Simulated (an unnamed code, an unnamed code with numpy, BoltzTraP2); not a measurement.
# Strain and the band edges of PbSe, part 2 of 2

Wanted: volume and shear deformation potentials of PbSe, with elastic constants from the same runs. The cell was relaxed beforehand at this level; its volume lies 9.2 % under that of the starting entry.

unnamed code; DFT LDA, scalar-relativistic, plane waves, PAW.

So far. Step 5 (Strained cell: uniform, -0.5 %): The pressure is 0.74 GPa.

### Step 9. Strained cell: along y, -0.5 %

The opposite sign, so that central differences cancel the even orders.

The cell differs from the one that the last finished run ended in (a 6.220 → 6.166 Å, b 6.220 → 6.166 Å, γ 140.6 → 140.2°).

The input, input.yaml:

```yaml
crystal:
  lattice:
    - [2.0980527452, -5.7977131618, 0.0]
    - [2.0980527452, 5.7977131618, 0.0]
    - [0.0, 0.0, 4.3681579262]
  atoms:
    - { symbol: Pb, position: [0.6263483538, 0.3736516462, 0.75] }
    - { symbol: Pb, position: [0.3736516462, 0.6263483538, 0.25] }
    - { symbol: Se, position: [0.8665900195, 0.1334099805, 0.75] }
    - { symbol: Se, position: [0.1334099805, 0.8665900195, 0.25] }
kpoints:
  mp_grid: { grid: [6, 6, 6] }
hamiltonian:
  xc: lda
scf:
  occupations: { method: gaussian, width: 0.01 }
  n_extra_bands: 7
output:
  forces: true
  stress: true
  eigenvalues: true
  eigenstates:
    kpoints:
      - [-0.209207136, -0.209207136, 0.0]
      - [0.5, 0.5, -0.385650916]
      - [-0.389082933, -0.389082933, 0.0]
      - [-0.207220567, -0.207220567, 0.0]
  write_potential: true
  volumetric_format: npy
relax:
  adjacent_minimum: "off"
  f_tol: 0.002
  max_steps: 30
```

Command:

```
> dft run input.yaml --threads 2 --pin off --max-ram 5120MiB --backend cpu --events-out ev --progress --plain --runs-dir out
```

Numbers of over 12 decimals in the logs are rounded to 6 here.

The log of the run:

```text
[...]
Crystal: 4 atoms, lattice volume = 106.268 Å³
Basis set: ecut = 420 eV, 2055 PW (Γ)
Bands: 37, of which v1, the nominal top of the filled ones, is band 30 counted from 1 (29 counted from 0)
Symmetry: 8 space group operations
[...]
k-points: 52 of 216
[...]
--- Relaxed structure (4 steps of the walk, 4 accepted, 0 SCFs on fresh bases) ---
  F+E_penalty+E_count = -33973.14414060 eV   max|allowed force component| = 1.022e-4 eV/Å
  atoms:
    - { symbol: Pb, position: [0.625805, 0.374195, 0.750000] }
    - { symbol: Pb, position: [0.374195, 0.625805, 0.250000] }
    - { symbol: Se, position: [0.866996, 0.133004, 0.750000] }
    - { symbol: Se, position: [0.133004, 0.866996, 0.250000] }
[key lines of the parts left out:]
SCF converged after 3 iterations
Free energy (F): -33973.144141 eV
Fermi energy:    9.754543 eV
P = ⅓ Tr σ = 0.1532 GPa (1.532 kbar)
```

Run time: 6 s. Hardware: 2 threads of AMD EPYC 9R45, shared host; peak memory 0.55 GiB; 12 s of CPU time.

From the run's Fermi level; bands 1 to 30 are filled. Levels at the listed points:

```
     k1       k2       k3  band 28 (eV)  band 29 (eV)  band 30 (eV)  band 31 (eV)  band 32 (eV)  band 33 (eV)
-0.2092  -0.2092        0        -1.273        -1.261       -0.2928        0.2554         1.321         1.371
    0.5      0.5  -0.3857        -1.339        -1.155       -0.3263        0.3153        0.9402         2.238
-0.3891  -0.3891        0        -1.939        -1.268        -1.182        0.3948         2.272         2.397
-0.2072  -0.2072        0        -1.266        -1.258       -0.2908        0.2564          1.35         1.402
```

### Step 10. Strained cell: along z, +0.5 %

A stretch along z gives the potentials and stresses for that axis.

The cell differs from the one that the last finished run ended in (a 6.166 → 6.193 Å, b 6.166 → 6.193 Å, c 4.368 → 4.390 Å).

Edit input.yaml of step 9 so:

```diff
@@ -2,5 +2,5 @@
   lattice:
-    - [2.0980527452, -5.7977131618, 0.0]
-    - [2.0980527452, 5.7977131618, 0.0]
-    - [0.0, 0.0, 4.3681579262]
+    - [2.0980527452, -5.8268473988, 0.0]
+    - [2.0980527452, 5.8268473988, 0.0]
+    - [0.0, 0.0, 4.3899987158]
   atoms:
```

The log of the run:

```text
[...]
Crystal: 4 atoms, lattice volume = 107.336 Å³
Basis set: ecut = 420 eV, 2087 PW (Γ)
Bands: 37, of which v1, the nominal top of the filled ones, is band 30 counted from 1 (29 counted from 0)
Symmetry: 8 space group operations
[...]
k-points: 52 of 216
[...]
--- Relaxed structure (3 steps of the walk, 3 accepted, 0 SCFs on fresh bases) ---
  F+E_penalty+E_count = -33973.14389619 eV   max|allowed force component| = 5.313e-4 eV/Å
  atoms:
    - { symbol: Pb, position: [0.626524, 0.373476, 0.750000] }
    - { symbol: Pb, position: [0.373476, 0.626524, 0.250000] }
    - { symbol: Se, position: [0.866811, 0.133189, 0.750000] }
    - { symbol: Se, position: [0.133189, 0.866811, 0.250000] }
[key lines of the parts left out:]
SCF converged after 4 iterations
Free energy (F): -33973.143896 eV
Fermi energy:    9.608907 eV
P = ⅓ Tr σ = -0.3010 GPa (-3.010 kbar)
```

The job ended after 5.1 s (2 threads; peak memory 0.56 GiB; 9.9 s of CPU time).

From the run's Fermi level; bands 1 to 30 are filled. Levels at the listed points:

```
     k1       k2       k3  band 28 (eV)  band 29 (eV)  band 30 (eV)  band 31 (eV)  band 32 (eV)  band 33 (eV)
-0.2092  -0.2092        0        -1.283         -1.27       -0.3204         0.237         1.296         1.378
    0.5      0.5  -0.3857        -1.316        -1.158       -0.3212        0.3245        0.9208          2.25
-0.3891  -0.3891        0        -1.949        -1.274        -1.174        0.4039         2.279         2.371
-0.2072  -0.2072        0        -1.276        -1.268       -0.3194        0.2396         1.325         1.408
```

### Step 11. Strained cell: along z, -0.5 %

The same strain reversed: the difference of the two runs gives the linear term.

The cell differs from the one that the last finished run ended in (c 4.390 → 4.346 Å).

Edit input.yaml of step 10 so:

```diff
@@ -4,3 +4,3 @@
     - [2.0980527452, 5.8268473988, 0.0]
-    - [0.0, 0.0, 4.3899987158]
+    - [0.0, 0.0, 4.3463171365]
   atoms:
```

The log of the run:

```text
[...]
Crystal: 4 atoms, lattice volume = 106.268 Å³
Basis set: ecut = 420 eV, 2063 PW (Γ)
Bands: 37, of which v1, the nominal top of the filled ones, is band 30 counted from 1 (29 counted from 0)
Symmetry: 8 space group operations
[...]
k-points: 52 of 216
[...]
--- Relaxed structure (3 steps of the walk, 3 accepted, 0 SCFs on fresh bases) ---
  F+E_penalty+E_count = -33973.14399012 eV   max|allowed force component| = 1.423e-4 eV/Å
  atoms:
    - { symbol: Pb, position: [0.625930, 0.374070, 0.750000] }
    - { symbol: Pb, position: [0.374070, 0.625930, 0.25] }
    - { symbol: Se, position: [0.866219, 0.133781, 0.750000] }
    - { symbol: Se, position: [0.133781, 0.866219, 0.25] }
[key lines of the parts left out:]
SCF converged after 4 iterations
Free energy (F): -33973.143990 eV
Fermi energy:    9.745543 eV
P = ⅓ Tr σ = 0.2719 GPa (2.719 kbar)
```

The job ended after 5 s (2 threads; peak memory 0.55 GiB; 9.6 s of CPU time).

From the run's Fermi level; bands 1 to 30 are filled. Levels at the listed points:

```
     k1       k2       k3  band 28 (eV)  band 29 (eV)  band 30 (eV)  band 31 (eV)  band 32 (eV)  band 33 (eV)
-0.2092  -0.2092        0         -1.27        -1.252       -0.2668        0.2865         1.373         1.432
    0.5      0.5  -0.3857        -1.335        -1.156       -0.3039        0.3215        0.9374         2.233
-0.3891  -0.3891        0        -1.979         -1.27        -1.176         0.358          2.33         2.455
-0.2072  -0.2072        0        -1.262         -1.25       -0.2638        0.2865         1.403         1.463
```

### Step 12. Deformation potentials

Levels of different cells share no zero. Differences between bands need none; single edges are taken against the potential at the nuclei and a deep semicore band.

This step: DFT LDA, scalar-relativistic, plane waves, PAW (unnamed code with numpy post-processing).

This step gave:

```
modulus for uniform scaling (Voigt)     : 48.3 GPa
conduction volume potential             : -1.381 eV, from the deepest semicore band
valence volume potential                : -3.134 eV, from the deepest semicore band
longitudinal constants                  : 94.6, 70.7, 92.1 GPa, along x, y and z of the run's Cartesian frame, ions relaxed
effective acoustic potentials           : 3.05, 3.66 eV, electrons and holes, as the scattering model takes them: the volume part, with a shear part where a uniaxial potential or b and d were obtained; below cubic symmetry the r.m.s. over the strain directions that were run, each counted once
bulk modulus                            : 43.6 GPa
volume deformation potential of the gap : 1.754 eV, dE_gap/dlnV
pressure coefficient of the gap         : -43.7 meV/GPa
```

Central differences at +-0.005; hydro per unit volume strain; mean over a degenerate set; potential at the nuclei: smooth potential under a Gaussian of 0.2 Å, mean over atoms; neither reference gives absolute potentials. Deformation, by row:

```
strain        band            point  kx (Å⁻¹)  ky (Å⁻¹)  kz (Å⁻¹)  dE/d(strain), from the electrostatic potential at the nuclei (eV)  the same from the deepest semicore band (eV)  lowest branch less the mean (eV)  highest branch less the mean (eV)
 hydro  conduction   Γ-SIGMA_0 0.74    -0.627         0         0                                                             -0.655                                        -1.381                                 -                                  -
 hydro  conduction  (-0.5,0.5,0.39)         0     0.539    -0.555                                                              -0.57                                        -1.296                                 -                                  -
 hydro  conduction   (-0.61,0.39,0)     0.332     0.539         0                                                              1.539                                         0.813                                 -                                  -
 hydro     valence   Γ-SIGMA_0 0.73    -0.621         0         0                                                             -2.409                                        -3.134                                 -                                  -
    xx  conduction   Γ-SIGMA_0 0.74    -0.627         0         0                                                              2.102                                         1.331                                 -                                  -
    xx  conduction  (-0.5,0.5,0.39)         0     0.539    -0.555                                                             -3.304                                        -4.075                                 -                                  -
    xx  conduction   (-0.61,0.39,0)     0.332     0.539         0                                                               2.87                                         2.099                                 -                                  -
    xx     valence   Γ-SIGMA_0 0.73    -0.621         0         0                                                             -1.278                                        -2.049                                 -                                  -
    yy  conduction   Γ-SIGMA_0 0.74    -0.627         0         0                                                              0.008                                        -0.337                                 -                                  -
    yy  conduction  (-0.5,0.5,0.39)         0     0.539    -0.555                                                              0.343                                        -0.002                                 -                                  -
    yy  conduction   (-0.61,0.39,0)     0.332     0.539         0                                                             -3.919                                        -4.264                                 -                                  -
    yy     valence   Γ-SIGMA_0 0.73    -0.621         0         0                                                             -1.438                                        -1.783                                 -                                  -
    zz  conduction   Γ-SIGMA_0 0.74    -0.627         0         0                                                             -4.039                                        -5.108                                 -                                  -
    zz  conduction  (-0.5,0.5,0.39)         0     0.539    -0.555                                                              1.217                                         0.148                                 -                                  -
    zz  conduction   (-0.61,0.39,0)     0.332     0.539         0                                                              5.503                                         4.434                                 -                                  -
    zz     valence   Γ-SIGMA_0 0.73    -0.621         0         0                                                             -4.649                                        -5.718                                 -                                  -
```

One per cent more volume, by uniform scaling, moves the gap of 0.55 eV by +18 meV.

### Step 13. Results

```
modulus for uniform scaling (Voigt)     : 48.3 GPa
conduction volume potential             : -1.381 eV, from the deepest semicore band
valence volume potential                : -3.134 eV, from the deepest semicore band
longitudinal constants                  : 94.6, 70.7, 92.1 GPa, along x, y and z of the run's Cartesian frame, ions relaxed
effective acoustic potentials           : 3.05, 3.66 eV, electrons and holes, as the scattering model takes them: the volume part, with a shear part where a uniaxial potential or b and d were obtained; below cubic symmetry the r.m.s. over the strain directions that were run, each counted once
bulk modulus                            : 43.6 GPa
volume deformation potential of the gap : 1.754 eV, dE_gap/dlnV
pressure coefficient of the gap         : -43.7 meV/GPa
```

**Reading.** The gap changes by 1.75 eV per unit of uniform volume strain, and by -44 meV per GPa of hydrostatic pressure. Uniform shrinking of the cell narrows the gap. Differences between bands need no reference. Shifts of a single edge depend on the reference, and neither one used here is absolute. Spin–orbit coupling is left out, which can shift and split bands of the heavier elements. Principal masses come from a fit over all directions and scatter against single directions by up to about 15 % where the bands are not parabolic. Below cubic symmetry pressure strains the axes unequally, so the pressure coefficient is built from the potentials along the axes and differs from −a/B.

[Launcher and loader lines and one remark on files are left out of these logs.]

[Logs are printed without paths, hosts, clocks, repeated set-up lines and the standing remarks that a program may print on its own settings, such as how far it seeks lower states.]

[Hosts, paths, dates, database ids (printed as entryN), source tags and the programs' standing remarks are cut or masked in the printed files.]
